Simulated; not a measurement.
# The self-interstitial Ga_i (8-fold void) in ZnGa2S4 (P-42m) at charge 0, part 2 of 2

How does the lattice of ZnGa2S4 (P-42m) respond to Ga_i (8-fold void) at charge 0, and which states lie at the filling edge? The model is a cell of 56 host atoms with 1 Ga put in.

Plane-wave PAW DFT, PBEsol; relaxation and single points of a defect supercell.

So far: The starting structure; Relaxing the atoms, PBEsol.

### Step 3. Single point

Level of this step: plane-wave PAW DFT, PBEsol; single point of a neutral defect supercell on the structure relaxed with PBEsol.

This run also reports how far each state near the gap is spread, and the spin density at the nuclei.

File q0_M1.point/input.yaml:

```yaml
crystal:
  checkpoint: "../q0_M1.relax.run"
  host: checkpoint
basis:
  ecutwfc: 420
  xc_grid: 2
hamiltonian:
  xc: pbesol
kpoints:
  mp_grid: { grid: [1, 1, 1], shift: [0.25, 0.25, 0.25] }
magnetization:
  spin_polarized: true
  initial_magnetization: 1
  spin_locking: { lock_magnetization: hard }
scf:
  occupations: { method: fixed }
  max_iter: 60
output:
  forces: true
  eigenvalues: true
  charged_corrections:
    epsilon: [6.37, 6.37, 6.3]
    static_epsilon: [9.81, 9.81, 9.2]
    defect_position: [0.0, 1.0, 0.25]
  eigenstates: { localisation: true }
  populations: true
  efg: {}
checkpoint:
  read: "../q0_M1.relax.run"
  write: "../q0_M1.point.run"
  compress: false
  write_wavefunctions: false
  write_every: 100000
```

Started as:

```
$ dft run input.yaml --threads 4 --pin off --max-ram 6594MiB --backend cpu --events-out ev --progress --plain --runs-dir out
```

Numbers of over 12 decimals in the logs are rounded to 6 here.

Log:

```text
[...]
crystal.checkpoint: the structure is that of <dir>, a `relax` run, at its step 14: its result, under pbesol at a charge of 0 e; 57 atoms read, 0 with a starting moment; crystal.structure_sha256 for this input is
[...]
Crystal: 57 atoms, lattice volume = 1133.260 Å³
Basis set: ecut = 420 eV, 22207 PW (Γ), exchange–correlation on 144×144×144 points (8 copies of the dense FFT grid, shifted against one another)
Bands: 312, of which v1, the nominal top of the filled ones, is band 255 counted from 1 (254 counted from 0)
Symmetry: 1 space group operations
[...]
k-points: 1
[...]
Stability of the state it starts from, as read at its close in the collinear treatment: not read negative (Ritz values of 1 − χ₀K, real part plus size of imaginary part, from 1.1 to 1.7, by its mixing steps under no symmetry); [...]
Starting moments: Σ|m| = 1 μB on 57 of 57 sites; this step starts from the density that it was given
[...]
SCF iter   1: F=—  HF=-118236.396167 eV  |F-HF|=—  |Δ(HF+E_count)|=         —  Δρ=9.71e-7 (↑9.71e-7 ↓9.49e-7)  dr2=3.89e-8  dr2_m=2.31e-10  M=1.000 μB ∫|m|=1.130 μB  β_m=0.30  ethr=2.42e-11  ⟨swp⟩=3.5  Hψ=1533  notcnv=0
[...]
SCF iter   2: F=-118236.396167 eV  HF=-118236.396167 eV  |F-HF|=4.31e-9  |Δ(HF+E_count)|=   3.73e-9  Δρ=5.77e-7 (↑5.77e-7 ↓5.56e-7)  dr2=1.83e-8  dr2_m=1.27e-10  M=1.000 μB ∫|m|=1.130 μB  ethr=7.64e-12  ⟨swp⟩=3.0  Hψ=1349  notcnv=0
SCF 1 converged in 2 iterations: F = -118236.396167 eV  dr2 = 1.83e-8
[...]
SCF converged after 2 iterations
[...]
Magnetization: 1.0000 μB (255.0000 up, 254.0000 down)
Absolute magnetization: 1.1049 μB (∫|ρ↑−ρ↓|, with the PAW one-centre terms)
[...]
Per-site moments (μB) at R_I (Å): [(0.000415332, 0.946553), (0.078039, 0.952373), (0.080755, 0.952593), [... 54 left out ...]
Free energy (F): -118236.396167 eV
[...]
Internal energy: -118236.396167 eV  (E = F + TS)
E sigma→0 (E₀):  -118236.396167 eV
Fermi energy:    7.540605 (↑ 7.540605, ↓ 6.771719) eV
[...]
--- Forces (eV/Å), atoms counted from 1 ---
  atom   1  Zn     0.00020689    -0.00027233     0.00770555
  atom   2  Ga    -0.00121372     0.00443361    -0.00104963
  atom   3  Ga     0.00307465     0.00057007    -0.00157806
  [... 4 atoms left out ...]
  atom   8  Zn     0.00286552     0.00229328    -0.00009030
  [... 7 atoms left out ...]
  atom  16  Ga     0.00067060    -0.00471750     0.00230870
  [... 3 atoms left out ...]
  atom  20  S     -0.00269391    -0.00122434     0.00271962
  [... 10 atoms left out ...]
  atom  31  Ga    -0.00567101     0.00139766    -0.00229541
  [... 3 atoms left out ...]
  atom  35  S      0.00239112    -0.00209141    -0.00053109
  [... 10 atoms left out ...]
  atom  46  S      0.00210539     0.00196694    -0.00409738
  [... 10 atoms left out ...]
  atom  57  Ga     0.00023088    -0.00150396     0.00334766
  max |Σ_I F_I| component: 1.40e-5 eV/Å
--- PAW observables at the nuclei: V_zz in 10²¹ V/m², potentials from the cell's mean, atoms counted from 1 ---
  atom   1  Zn V_zz =    +4.436514   η = 0.0400   by run symmetry: allowed
            electrostatic potential = -3941.477459 V   contact ρ = 166270.243118 e/Å³   contact ρ_s (e/Å³): all electrons -0.064960, valence -0.062754
  atom   2  Ga V_zz =    +4.843571   η = 0.8471   by run symmetry: allowed
[...]
atom   3  Ga V_zz =    +4.912728   η = 0.8056   by run symmetry: allowed
[...]
atom   8  Zn V_zz =    -4.389903   η = 0.0227   by run symmetry: allowed
[...]
atom  16  Ga V_zz =    +6.061740   η = 0.2391   by run symmetry: allowed
[...]
atom  20  S  V_zz =    -8.962650   η = 0.5739   by run symmetry: allowed
[...]
atom  31  Ga V_zz =    +6.154288   η = 0.2353   by run symmetry: allowed
[...]
atom  35  S  V_zz =    -9.245241   η = 0.5528   by run symmetry: allowed
[...]
atom  46  S  V_zz =    -2.957457   η = 0.8554   by run symmetry: allowed
[...]
atom  57  Ga V_zz =    +9.459889   η = 0.0259   by run symmetry: allowed
[...]
--- Band table (eV) ---
[...]
--- Löwdin populations: 57 sites ---
  site symbol       q [e]    m [muB]
     0     Zn     10.7061    -0.0002
     1     Ga     12.8582     0.1850
     2     Ga     12.8573     0.1913
  [... 4 atoms left out ...]
     7     Zn     10.6700     0.0001
  [... 7 atoms left out ...]
    15     Ga     12.7340     0.0062
  [... 3 atoms left out ...]
    19      S      6.3342     0.1111
  [... 10 atoms left out ...]
    30     Ga     12.7337     0.0058
  [... 3 atoms left out ...]
    34      S      6.3361     0.1030
  [... 10 atoms left out ...]
    45      S      6.2682    -0.0046
  [... 10 atoms left out ...]
    56     Ga     13.0386     0.0575
  spilling = 0.006612 (of n_electrons = 509.000000)
```

It took 26 s on 4 threads of Intel Xeon Platinum 8488C (Sapphire Rapids), shared host; peak memory 3.5 GiB; 99 s of CPU time.

States next to the filling edge at the first k-point, on the run's own zero (eigenstates.tsv). The participation number counts the atoms that a state is spread over, of 57; bands count from 0.

```tsv
spin	band	energy (eV)	occupation	participation	largest share on	share
down	248	5.600	1.00	24.7	S26	0.08
down	249	5.681	1.00	19.5	S7	0.12
down	250	5.749	1.00	18.2	S28	0.11
down	251	5.855	1.00	23.8	S13	0.10
down	252	5.869	1.00	27.5	S35	0.07
down	253	6.772	1.00	8.8	S5	0.22
down	254	7.812	0.00	12.7	Ga3	0.15
down	255	8.459	0.00	36.2	Ga31	0.06
down	256	8.690	0.00	34.9	Ga45	0.06
down	257	9.034	0.00	39.9	Ga31	0.04
down	258	9.043	0.00	41.5	Ga57	0.05
up	249	5.665	1.00	18.9	S7	0.12
up	250	5.742	1.00	16.8	S28	0.11
up	251	5.842	1.00	24.3	S13	0.11
up	252	5.845	1.00	28.4	S14	0.08
up	253	6.656	1.00	8.7	S5	0.23
up	254	7.541	1.00	12.3	Ga3	0.15
up	255	8.435	0.00	37.7	Ga16	0.06
up	256	8.669	0.00	37.3	Ga45	0.06
up	257	9.008	0.00	42.0	Ga57	0.06
up	258	9.021	0.00	40.2	Ga16	0.04
up	259	9.209	0.00	40.9	Ga38	0.05
```

Under PBEsol at one point at (¼, ¼, ¼), the highest filled state is spin up, spread over 12 of 57 atoms, and the lowest empty one, 0.27 eV above it, is spin down, spread over 13 of 57 atoms.

Valence electrons by atom (Löwdin), nearest atoms first, with the excess over far atoms of the same element, which can also hold differences between inequivalent host sites (the log counts sites from 0):

```tsv
atom	distance from the centre (Å)	electrons	excess
Ga57	0.60	13.039	0.267
S46	1.86	6.268	-0.071
S20	2.64	6.334	-0.005
Ga3	2.64	12.857	0.086
Ga2	2.65	12.858	0.087
S35	2.65	6.336	-0.003
Ga16	2.74	12.734	-0.037
Ga31	2.74	12.734	-0.038
```

The largest moments in the atoms' spheres: Ga3 0.08, Ga2 0.08, S20 0.07, S35 0.06, S5 0.06, Ga57 0.03 μB.

Isotropic hyperfine couplings from the contact spin densities (Fermi contact term with core polarisation, no dipolar part), the largest:

```tsv
atom	isotope	distance from the centre (Å)	contact spin density (e/Å³)	A (MHz)
Ga3	69Ga	2.64	9.84	1569.5
Ga2	69Ga	2.65	9.50	1514.8
Ga57	69Ga	0.60	-1.21	-192.8
Ga24	69Ga	7.79	0.767	122.2
Ga37	69Ga	7.79	0.711	113.4
Ga16	69Ga	2.74	0.249	39.7
Ga31	69Ga	2.74	0.231	36.8
Ga38	69Ga	5.93	0.188	30.0
Ga23	69Ga	5.93	0.180	28.8
S20	33S	2.64	0.423	21.5
```

From the caveats of place-levels on the PBEsol run of this state at one point at (¼, ¼, ¼), each cut to its opening words:

- charge 0 (1 μB): its displacements don't fall off away from the defect: farther atoms stand 0.052 Å off the host's places

### Step 4. Outcome

| Property | Result |
| --- | --- |
| charge | 0 |
| total moment | 1.00 μB, locked in the input |
| energy gained in the first finished relaxation of this state as set up | 4.17 eV, from the start as set up |
| largest displacement from the places given at the start | 0.77 Å |
| neighbours of Ga57 | Ga 2.45, S 2.45, S 2.45, Ga 2.45, S 2.46, Zn 2.67 Å |
| highest filled state at the first k-point | spin up, spread over 12 of 57 atoms |
| lowest empty state at the first k-point | 0.27 eV above it, spin down, spread over 13 of 57 atoms |
| largest contact hyperfine coupling | 1569 MHz (69Ga, Ga3) |

In words: At charge 0 the cell relaxes by 4.17 eV from its start (a figure that depends in part on that start) in its first finished relaxation; after the last one (PBEsol) atoms stand up to 0.77 Å from the places given at the start; at the first k-point the highest filled state is spread over 12 of 57 atoms and the lowest empty one lies 0.27 eV above it. place-levels (PBEsol) holds charge 0 at 1 μB, and puts (+1/0) at 2.14 eV above the valence top, with a gap of 2.02 eV. The energy fell by 4.174 eV from the randomly displaced start; against the sites as typed, S5 ends farthest off, by 0.77 Å, once the mean shift is taken out. Ga57 ends 0.60 Å from where it was put, so the defect's name tells the start alone. Keep in mind: one k-point off the zone centre stands for the whole zone; PBEsol makes the gap too small and tends to spread out bound carriers.

[Logs are printed without paths, hosts, clocks, repeated set-up lines and the standing remarks that a program may print on its own settings, such as how far it seeks lower states.]

[Hosts, paths, dates, database ids (printed as entryN), source tags and the programs' standing remarks are cut or masked in the printed files.]

[A defect's name tells the site on which it was built; relaxed atoms can leave that site.]

[For some hosts the program warned that the k-mesh of the response run may be too coarse for force constants and the static dielectric constant; such warnings are not shown here.]
